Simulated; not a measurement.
# Magnetic state of NiI2 from several starts, part 2 of 2

Wanted: the moments of NiI2 and the energy of each order that was tried.

Plane-wave spin-polarised DFT; first run at PBE with U = 6 eV on Ni d; each input names its own settings.

So far, largest site moment (μB): step 2 (run 1 (ferro +)) 1.54.

The database entry behind the starting cell differs from later determinations by our own check (an axis about 0.9 % short against later determinations), so it need not match the best structure at ambient conditions.

### Step 3. Order 2, typed as antiferro q=(0,0,1/2) +−

Level of this step: PBE with U = 6 eV on Ni d; plane-wave spin-polarised DFT, collinear, default PAW files, self-consistent single point.

Wavevectors q are in fractions of the reciprocal vectors of the first cell as typed.

Opposed moments come next; the k mesh has the same density, so that energies compare.

The shells start from the occupation matrices of the lowest run so far, in the hope that the orders share one orbital state.

This order needs a doubled cell of 6 atoms.

The input, input.yaml:

```yaml
crystal:
  lattice:
    - [1.946, 1.1235236238, 6.5446666667]
    - [-1.946, 1.1235236238, 6.5446666667]
    - [0.0, -4.4940944954, 13.0893333334]
  atoms:
    - { symbol: Ni, position: [0.0, 0.0, 0.0], spin: 2.0 }
    - { symbol: Ni, position: [0.0, 0.0, 0.5], spin: -2.0 }
    - { symbol: I, position: [0.25, 0.25, 0.125] }
    - { symbol: I, position: [0.25, 0.25, 0.625] }
    - { symbol: I, position: [0.75, 0.75, 0.375] }
    - { symbol: I, position: [0.75, 0.75, 0.875] }
magnetization:
  spin_polarized: true
kpoints:
  mp_grid: { grid: [10, 10, 5] }
hamiltonian:
  xc: pbe
  hubbard:
    occupation_matrices:
      a0_more:
        matrix:
          - [0.9973, 0.0, 0.0, 0.0, 0.0]
          - [0.0, 0.9979, 0.0, 0.0, -0.0003]
          - [0.0, 0.0, 0.9979, -0.0003, 0.0]
          - [0.0, 0.0, -0.0003, 0.9973, 0.0]
          - [0.0, -0.0003, 0.0, 0.0, 0.9973]
      a0_less:
        matrix:
          - [0.9948, 0.0, 0.0, 0.0, 0.0]
          - [0.0, 0.484, 0.0, 0.0, 0.3462]
          - [0.0, 0.0, 0.484, 0.3462, 0.0]
          - [0.0, 0.0, 0.3462, 0.7601, 0.0]
          - [0.0, 0.3462, 0.0, 0.0, 0.7601]
    sites:
      - { site: 0, l: d, u_eff: 6.0, starting_ns: [{ spin: up, occupation_matrix: a0_more }, { spin: down, occupation_matrix: a0_less }] }
      - { site: 1, l: d, u_eff: 6.0, starting_ns: [{ spin: up, occupation_matrix: a0_less }, { spin: down, occupation_matrix: a0_more }] }
scf:
  occupations: { method: fermi_dirac, width: 0.1 }
  lower_state_search: "off"
checkpoint:
  write: ground.run
  compress: false
  write_wavefunctions: false
  write_every: 100000
```

Run with:

```sh
$ dft run input.yaml --threads 2 --pin off --max-ram 5120MiB --backend cpu --events-out ev --progress --plain --runs-dir out
```

Numbers of over 12 decimals in the logs are rounded to 6 here.

The program printed:

```text
[...]
Crystal: 6 atoms, lattice volume = 171.709 Å³
Basis set: ecut = 420 eV, 3379 PW (Γ)
Bands: 65, of which v1, the nominal top of the filled ones, is band 52 counted from 1 (51 counted from 0)
Symmetry: 4 space group operations
[...]
k-points: 141 of 500
[...]
Starting moments: Σ|m| = 4 μB on 2 of 6 sites
Starting magnetic order: antiferromagnet; a translation exchanges its spin sublattices: spin-degenerate at every k-point
[...]
SCF iter   1: F=—  HF=-41738.727751 eV  |F-HF|=—  |Δ(HF+E_count)|=         —  Δρ=1.41e-1 (↑1.41e-1 ↓1.41e-1)  dr2=9.23e1  dr2_m=1.22e1  M=0.000 μB ∫|m|=0.747 μB  β_m=0.30  ethr=3.10e-3  ⟨swp⟩=6.6  Hψ=36120  notcnv=0  defer=285
[...]
SCF iter  17: F=-41728.622991 eV  HF=-41728.622991 eV  |F-HF|=1.66e-8  |Δ(HF+E_count)|=   4.71e-9  Δρ=3.04e-6 (↑3.04e-6 ↓3.04e-6)  dr2=3.61e-8  dr2_m=4.77e-9  M=0.000 μB ∫|m|=3.684 μB  ethr=9.62e-11  ⟨swp⟩=2.0  Hψ=19748  notcnv=0
SCF 1 converged in 17 iterations: F = -41728.622991 eV  dr2 = 3.61e-8
[...]
SCF converged after 17 iterations
Magnetization: 0.0000 μB (52.0000 up, 52.0000 down)
Absolute magnetization: 3.6791 μB (∫|ρ↑−ρ↓|, with the PAW one-centre terms)
[...]
Per-site moments (μB) at R_I (Å): [(1.532384, 1.146591), (-1.532384, 1.146591), (0.048100, 1.146591), (-0.048100, 1.146591), (-0.048100, 1.146591), (0.048100, 1.146591)]
Free energy (F): -41728.622991 eV
[...]
Internal energy: -41728.621869 eV  (E = F + TS)
E sigma→0 (E₀):  -41728.622430 eV
Entropy (-TS):   -0.001122 eV (-0.187 meV/atom)
Fermi energy:    8.721201 eV
[...]
--- Specified on-site occupations, and those of the state reported ---
  electrons in the specified blocks: 16.9414 specified, 16.9454 found
  site 0 (l=d) ↓: largest change of an orbital's occupation 0.0083; electrons 3.4830 specified, 3.4859 found; spectral distance 0.0087
  site 1 (l=d) ↑: largest change of an orbital's occupation 0.0083; electrons 3.4830 specified, 3.4859 found; spectral distance 0.0087
[...]
Occupation matrices written to <dir>
```

Wall time 2.3 min (2 threads of Arm Neoverse N1, shared host); peak memory 2.3 GiB.

Site moment by atom:

```csv
atom,site moment (μB)
Ni1,1.53
Ni2,-1.53
I3,0.05
I4,-0.05
I5,-0.05
I6,0.05
```

The run ends antiferromagnetic, with moments up to 1.53 μB, 0.171 meV an atom below the first run in free energy.

### Step 4. Start 3: ferro +

A self-consistent run from these starting moments shows which magnetic state they lead to.

The same order again, its shells started from the orbital state of the lowest run.

The input, input.yaml:

```yaml
crystal:
  lattice:
    - [1.946, 1.1235236238, 6.5446666667]
    - [-1.946, 1.1235236238, 6.5446666667]
    - [0.0, -2.2470472477, 6.5446666667]
  atoms:
    - { symbol: Ni, position: [0.0, 0.0, 0.0], spin: 2.0 }
    - { symbol: I, position: [0.25, 0.25, 0.25] }
    - { symbol: I, position: [0.75, 0.75, 0.75] }
magnetization:
  spin_polarized: true
kpoints:
  mp_grid: { grid: [10, 10, 10] }
hamiltonian:
  xc: pbe
  hubbard:
    occupation_matrices:
      a0_more:
        matrix:
          - [0.9971, 0.0, 0.0, -0.0001, 0.0]
          - [0.0, 0.9978, 0.0, 0.0, -0.0002]
          - [0.0, 0.0, 0.9978, -0.0002, 0.0]
          - [-0.0001, 0.0, -0.0002, 0.9971, 0.0]
          - [0.0, -0.0002, 0.0, 0.0, 0.997]
      a0_less:
        matrix:
          - [0.995, 0.0, 0.0014, -0.0008, 0.0]
          - [0.0, 0.4917, 0.0, 0.0, 0.344]
          - [0.0014, 0.0, 0.4823, 0.349, 0.0]
          - [-0.0008, 0.0, 0.349, 0.7571, 0.0]
          - [0.0, 0.344, 0.0, 0.0, 0.7598]
    sites:
      - { site: 0, l: d, u_eff: 6.0, starting_ns: [{ spin: up, occupation_matrix: a0_more }, { spin: down, occupation_matrix: a0_less }] }
scf:
  occupations: { method: fermi_dirac, width: 0.1 }
  lower_state_search: "off"
checkpoint:
  write: ground.run
  compress: false
  write_wavefunctions: false
  write_every: 100000
```

The program printed:

```text
[...]
Free energy (F): -20864.310983 eV
[...]
Internal energy: -20864.310113 eV  (E = F + TS)
E sigma→0 (E₀):  -20864.310548 eV
Entropy (-TS):   -0.000870 eV (-0.290 meV/atom)
Fermi energy:    8.721742 eV
[...]
--- Specified on-site occupations, and those of the state reported ---
  electrons in the specified blocks: 8.4727 specified, 8.4706 found
[...]
Occupation matrices written to <dir>
[key lines of the parts left out:]
SCF converged after 16 iterations
Magnetization: 1.9990 μB (26.9995 up, 25.0005 down)
```

Run time: 1.9 min. Hardware: 2 threads; peak memory 1.4 GiB.

Site moment by atom:

```csv
atom,site moment (μB)
Ni1,1.54
I2,0.15
I3,0.15
```

The run ends ferromagnetic, with moments up to 1.54 μB.

It ends on the same state as the earlier run of this order.

### Step 5. Energies of the orders

Lowest of the starts tried; no proof of the ground state. Ranking, by row:

```csv
typed order,final state,order kept,energy over the lowest (meV an atom),energy (meV a magnetic atom),largest moment (μB),net moment (μB a cell),atoms
"antiferro q=(0,0,1/2) +-",antiferromagnetic,yes,0,0,1.532,0,6
ferro +,ferromagnetic,yes,0.171,0.512,1.535,1.999,3
```

### Step 6. Results

```
lowest state found                : antiferromagnetic (typed antiferro q=(0,0,1/2) +−)
largest site moment in that state : 1.53 μB
net moment a cell in that state   : 0 μB
next state                        : ferromagnetic, 0.512 meV a magnetic atom higher
```

**Reading.** Of the runs that finished, the antiferromagnetic state from the start «antiferro q=(0,0,1/2) +−» lies lowest, with moments up to 1.53 μB, 0.51 meV a magnetic atom below the next, a ferromagnetic state. The two lowest states lie so close that the mesh, the functional or spin–orbit coupling could swap them. The moments on Ni change by no more than 1 % between the orders, so they keep their size. These are free energies at a smearing of 0.1 eV; extrapolated to zero width the step to the next state is 0.667 meV a magnetic atom.

What this leaves open: Only 2 distinct end states were reached, which is no proof of the ground state: further patterns and wavevectors are not in the ranking. The cell is a database entry; whether it is the phase that this substance takes at low temperature was not checked, so the results belong to this structure alone. The program's own search for lower states was off in the run that this rests on.

[Logs and program files are shortened in this print: banners, set-up blocks, solver, clock and traceback lines can be left out without a mark of their own.]

[Logs are printed without paths, hosts, clocks, repeated set-up lines and the standing remarks that a program may print on its own settings, such as how far it seeks lower states.]

[Hosts, paths, dates, database ids (printed as entryN), source tags and the programs' standing remarks are cut or masked in the printed files.]

[Where a cell is said to come from a database of computed structures, the database is the Materials Project.]
